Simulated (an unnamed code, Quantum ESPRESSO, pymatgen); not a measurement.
# Cu2O (Cuprite): is the PBE cell converged?

The experiment: a structure determination of Cu2O (Cuprite) (doi:10.1107/S0108767389012596, 1990; from the Crystallography Open Database) gives coordinates of symmetry Pn-3m and, in the standard setting, a = 4.2685 Å; the temperature isn't stated. Of 1 other database entry left by a screen for date, conditions and known doubts (one for each paper, copies merged, outliers from papers on other subjects dropped), 1 agrees within 0.3 % on the edges; its volume differs by +0.1 %. The calculations give a static lattice, without the thermal and zero-point expansion that the measured cell holds, so a cell somewhat smaller than measured can be the better one. Before PBE is judged against this, how far do numerical settings move its result?

Calculated with the unnamed code; plane-wave DFT, scalar-relativistic, without spin-orbit coupling; levels PBE, program as each step says.

Most raw output is cut from this account.

## Step 1: Set-up

The structure is cubic, space group Pn-3m (No. 224). The conventional cell has a = 4.269 Å, b = 4.269 Å, c = 4.269 Å, α = 90.00°, β = 90.00°, γ = 90.00°. Nearest to Cu lie 2 O at 1.85 Å. Nearest to O lie 4 Cu at 1.85 Å. Farther neighbours and most contacts between anions are not listed.

Coordinates:

```cif
data_structure
_symmetry_space_group_name_H-M 'P 1'
_symmetry_Int_Tables_number 1
_cell_length_a 4.2685
_cell_length_b 4.2685
_cell_length_c 4.2685
_cell_angle_alpha 90.000
_cell_angle_beta 90.000
_cell_angle_gamma 90.000
_cell_volume 77.77
loop_
_atom_site_label
_atom_site_type_symbol
_atom_site_fract_x
_atom_site_fract_y
_atom_site_fract_z
_atom_site_occupancy
Cu1 Cu 0.25000 0.25000 0.25000 1
Cu2 Cu 0.25000 0.75000 0.75000 1
Cu3 Cu 0.75000 0.75000 0.25000 1
Cu4 Cu 0.75000 0.25000 0.75000 1
O5 O 0.00000 0.00000 0.00000 1
O6 O 0.50000 0.50000 0.50000 1
```

## Step 2: PBE, the base run

PBE is the base level; it sets the cell against which the other runs are read. The cutoff is 420 eV.

input.yaml

```yaml
crystal:
  lattice:
    - [4.2685, 0.0, 0.0]
    - [0.0, 4.2685, 0.0]
    - [0.0, 0.0, 4.2685]
  atoms:
    - { symbol: Cu, position: [0.25, 0.25, 0.25], spin: 0.6 }
    - { symbol: Cu, position: [0.25, 0.75, 0.75], spin: 0.6 }
    - { symbol: Cu, position: [0.75, 0.75, 0.25], spin: 0.6 }
    - { symbol: Cu, position: [0.75, 0.25, 0.75], spin: 0.6 }
    - { symbol: O, position: [0.0, 0.0, 0.0] }
    - { symbol: O, position: [0.5, 0.5, 0.5] }
magnetization:
  spin_polarized: true
kpoints:
  mp_grid: { grid: [6, 6, 6] }
scf:
  occupations: { method: fermi_dirac, width: 0.05 }
hamiltonian:
  xc: pbe
  pseudopotentials: { kind: paw, paw: { folder: soft_1 } }
relax:
  f_tol: 0.01
  max_steps: 60
  cell: { stress_tol: 0.02 }
output:
  forces: true
  stress: true
  write_density: true
  write_potential: true
  elf: true
  volumetric_format: npy
```

Started as:

```console
$ dft run input.yaml --threads 4 --pin off --max-ram 10240MiB --backend cpu --events-out ev --progress --plain --runs-dir out
```

Wall time 24 s (4 threads of Arm Neoverse V1, shared host); peak memory 0.48 GiB; 92 s of CPU time.

Relaxation path:

```tsv
step	energy less that of the first step (eV)	largest force component (eV/Å)	pressure (GPa)	volume (Å³)
1	0.0000	0.0000	2.52	77.77
2	-0.0077	0.0000	1.33	78.53
3	-0.0098	0.0000	0.05	79.40
4	-0.0098	0.0000	0.00	79.43
5*	-0.0130	0.0000	0.05	79.43
6	-0.0129	0.0000	0.00	79.46
7*	-0.0129	0.0000	0.00	79.46
```

Relaxation steps marked * repeat the geometry before them on a plane-wave basis chosen anew for their cell, so energy and pressure can jump there.

The run keeps the 48 symmetry operations that it works with, so distortions that break them were not tested.

```tsv
conventional cell, symmetrised	before	after	change
a (Å)	4.269	4.299	+0.7 %
b (Å)	4.269	4.299	+0.7 %
c (Å)	4.269	4.299	+0.7 %
volume (Å³/atom)	12.96	13.24	+2.2 %
```

Final coordinates:

```xyz
6
Lattice="4.2992 0.0000 0.0000 0.0000 4.2992 0.0000 0.0000 0.0000 4.2992" Properties=species:S:1:pos:R:3 pbc="T T T"
Cu    1.0748    1.0748    1.0748
Cu    1.0748    3.2244    3.2244
Cu    3.2244    3.2244    1.0748
Cu    3.2244    1.0748    3.2244
O     0.0000    0.0000    0.0000
O     2.1496    2.1496    2.1496
```

Conventional cell: a = 4.2992 Å (+0.72 %); volume 13.244 Å³ an atom; the starting moments died out.

PBE: volume error +2.2 %.

## Step 3: PBE, cutoff 300 eV

This run takes the base input with another plane-wave cutoff. Stress converges more slowly with the basis than energy does, so cells feel a low cutoff first.

input.yaml, as its differences from that of step 2:

```diff
@@ -28,5 +28,3 @@
   stress: true
-  write_density: true
-  write_potential: true
-  elf: true
-  volumetric_format: npy
+basis:
+  ecutwfc: 300
```

It took 21 s on 4 threads; peak memory 0.39 GiB.

Conventional cell: a = 4.2935 Å (+0.58 %); volume 13.191 Å³ an atom; the starting moments died out.

PBE, cutoff 300 eV: volume error +1.8 %, against +2.2 % for PBE; the edges move by 0.13 % at most.

## Step 4: PBE, cutoff 600 eV

input.yaml, as its differences from that of step 3:

```diff
@@ -29,2 +29,2 @@
 basis:
-  ecutwfc: 300
+  ecutwfc: 600
```

Wall time 25 s (4 threads); peak memory 0.59 GiB.

Conventional cell: a = 4.2992 Å (+0.72 %); volume 13.244 Å³ an atom; the starting moments died out.

PBE, cutoff 600 eV: volume error +2.2 %, against +2.2 % for PBE; the edges move by 0.00 % at most.

## Step 5: PBE, k-mesh 8×8×8

This run takes the base input with another k-mesh, to see whether the cell has converged in Brillouin-zone sampling.

input.yaml, as its differences from that of step 4:

```diff
@@ -15,3 +15,3 @@
 kpoints:
-  mp_grid: { grid: [6, 6, 6] }
+  mp_grid: { grid: [8, 8, 8] }
 scf:
@@ -28,3 +28 @@
   stress: true
-basis:
-  ecutwfc: 600
```

Elapsed: 33 s, on 4 threads; peak memory 0.54 GiB; 2.2 min of CPU time.

Conventional cell: a = 4.2990 Å (+0.71 %); volume 13.242 Å³ an atom; the starting moments died out.

PBE, k-mesh 8×8×8: volume error +2.2 %, against +2.2 % for PBE; the edges move by 0.00 % at most.

## Step 6: PBE, smearing 0.01 eV

This run takes the base input with another smearing width, since occupation smearing acts like an electronic temperature.

input.yaml, as its differences from that of step 5:

```diff
@@ -15,5 +15,5 @@
 kpoints:
-  mp_grid: { grid: [8, 8, 8] }
+  mp_grid: { grid: [6, 6, 6] }
 scf:
-  occupations: { method: fermi_dirac, width: 0.05 }
+  occupations: { method: fermi_dirac, width: 0.01 }
 hamiltonian:
```

Run time: 20 s. Hardware: 4 threads; peak memory 0.47 GiB.

Conventional cell: a = 4.2992 Å (+0.72 %); volume 13.243 Å³ an atom; the starting moments died out.

PBE, smearing 0.01 eV: volume error +2.2 %, against +2.2 % for PBE; the edges move by 0.00 % at most.

## Step 7: PBE, one more line

The next run changes the settings shown in the input.

input.yaml, as its differences from that of step 6:

```diff
@@ -17,3 +17,4 @@
 scf:
-  occupations: { method: fermi_dirac, width: 0.01 }
+  occupations: { method: fermi_dirac, width: 0.05 }
+  max_iter: 80
 hamiltonian:
@@ -23,3 +24,3 @@
   f_tol: 0.01
-  max_steps: 60
+  max_steps: 30
   cell: { stress_tol: 0.02 }
@@ -28 +29,2 @@
   stress: true
+vc_relax: 3
```

Run time: 0.02 s. Hardware: 4 threads; peak memory 0.022 GiB.

The run ended with an error.

The program's message: “Error: YAML parse error: error: line 30 column 1: unknown field `vc_relax`, expected one of crystal, accuracy, basis, kpoints, hamiltonian, magnetization, projection, total_charge, correlation, batch, …”

The fault put into the input: a keyword of another program.

The parser knows no such key and stops before any work. The cure is to delete the line or use this program's own name for the setting.

## Step 8: All runs together

```tsv
run	Δa (%)	ΔV (%)	wall time
PBE	+0.72	+2.2	24 s
PBE, cutoff 300 eV	+0.58	+1.8	21 s
PBE, cutoff 600 eV	+0.72	+2.2	25 s
PBE, k-mesh 8×8×8	+0.71	+2.2	33 s
PBE, smearing 0.01 eV	+0.72	+2.2	20 s
```

The unnamed code times are on 4 threads of Arm Neoverse V1, shared host.

## Step 9: What came out

| Quantity | Value |
| --- | --- |
| measured volume | 12.962 Å³ an atom |
| PBE, base settings | 13.244 Å³ an atom (+2.2 %) |
| range over the runs of the table | +1.8 to +2.2 % |

Among the runs of the table, settings move the PBE volume by 0.4 points at most (PBE, cutoff 300 eV) and single edges by 0.13 %, against a volume error of +2.2 % in the base run. A denser mesh and a higher cutoff move no edge by more than 0.01 %. Thermal and zero-point motion add to the measured volume, from a few tenths of a percent in stiff or open networks to a few percent in soft salts, soft metals and crystals of the lightest elements. A static lattice lacks it, so the fair target lies below the measured volume, by an amount that wasn't calculated. The series held 21 more runs that this account leaves out, of which 5 used unsound settings on purpose and 1 other didn't finish. Their results may lie outside the ranges given here.

[Logs are printed without paths, hosts, clocks, repeated set-up lines and the standing remarks that a program may print on its own settings, such as how far it seeks lower states.]

[Hosts, paths, dates, database ids (printed as entryN), source tags and the programs' standing remarks are cut or masked in the printed files.]

[Quantum ESPRESSO's closing line is left out.]

[This study's Quantum ESPRESSO runs used version 7.5.]
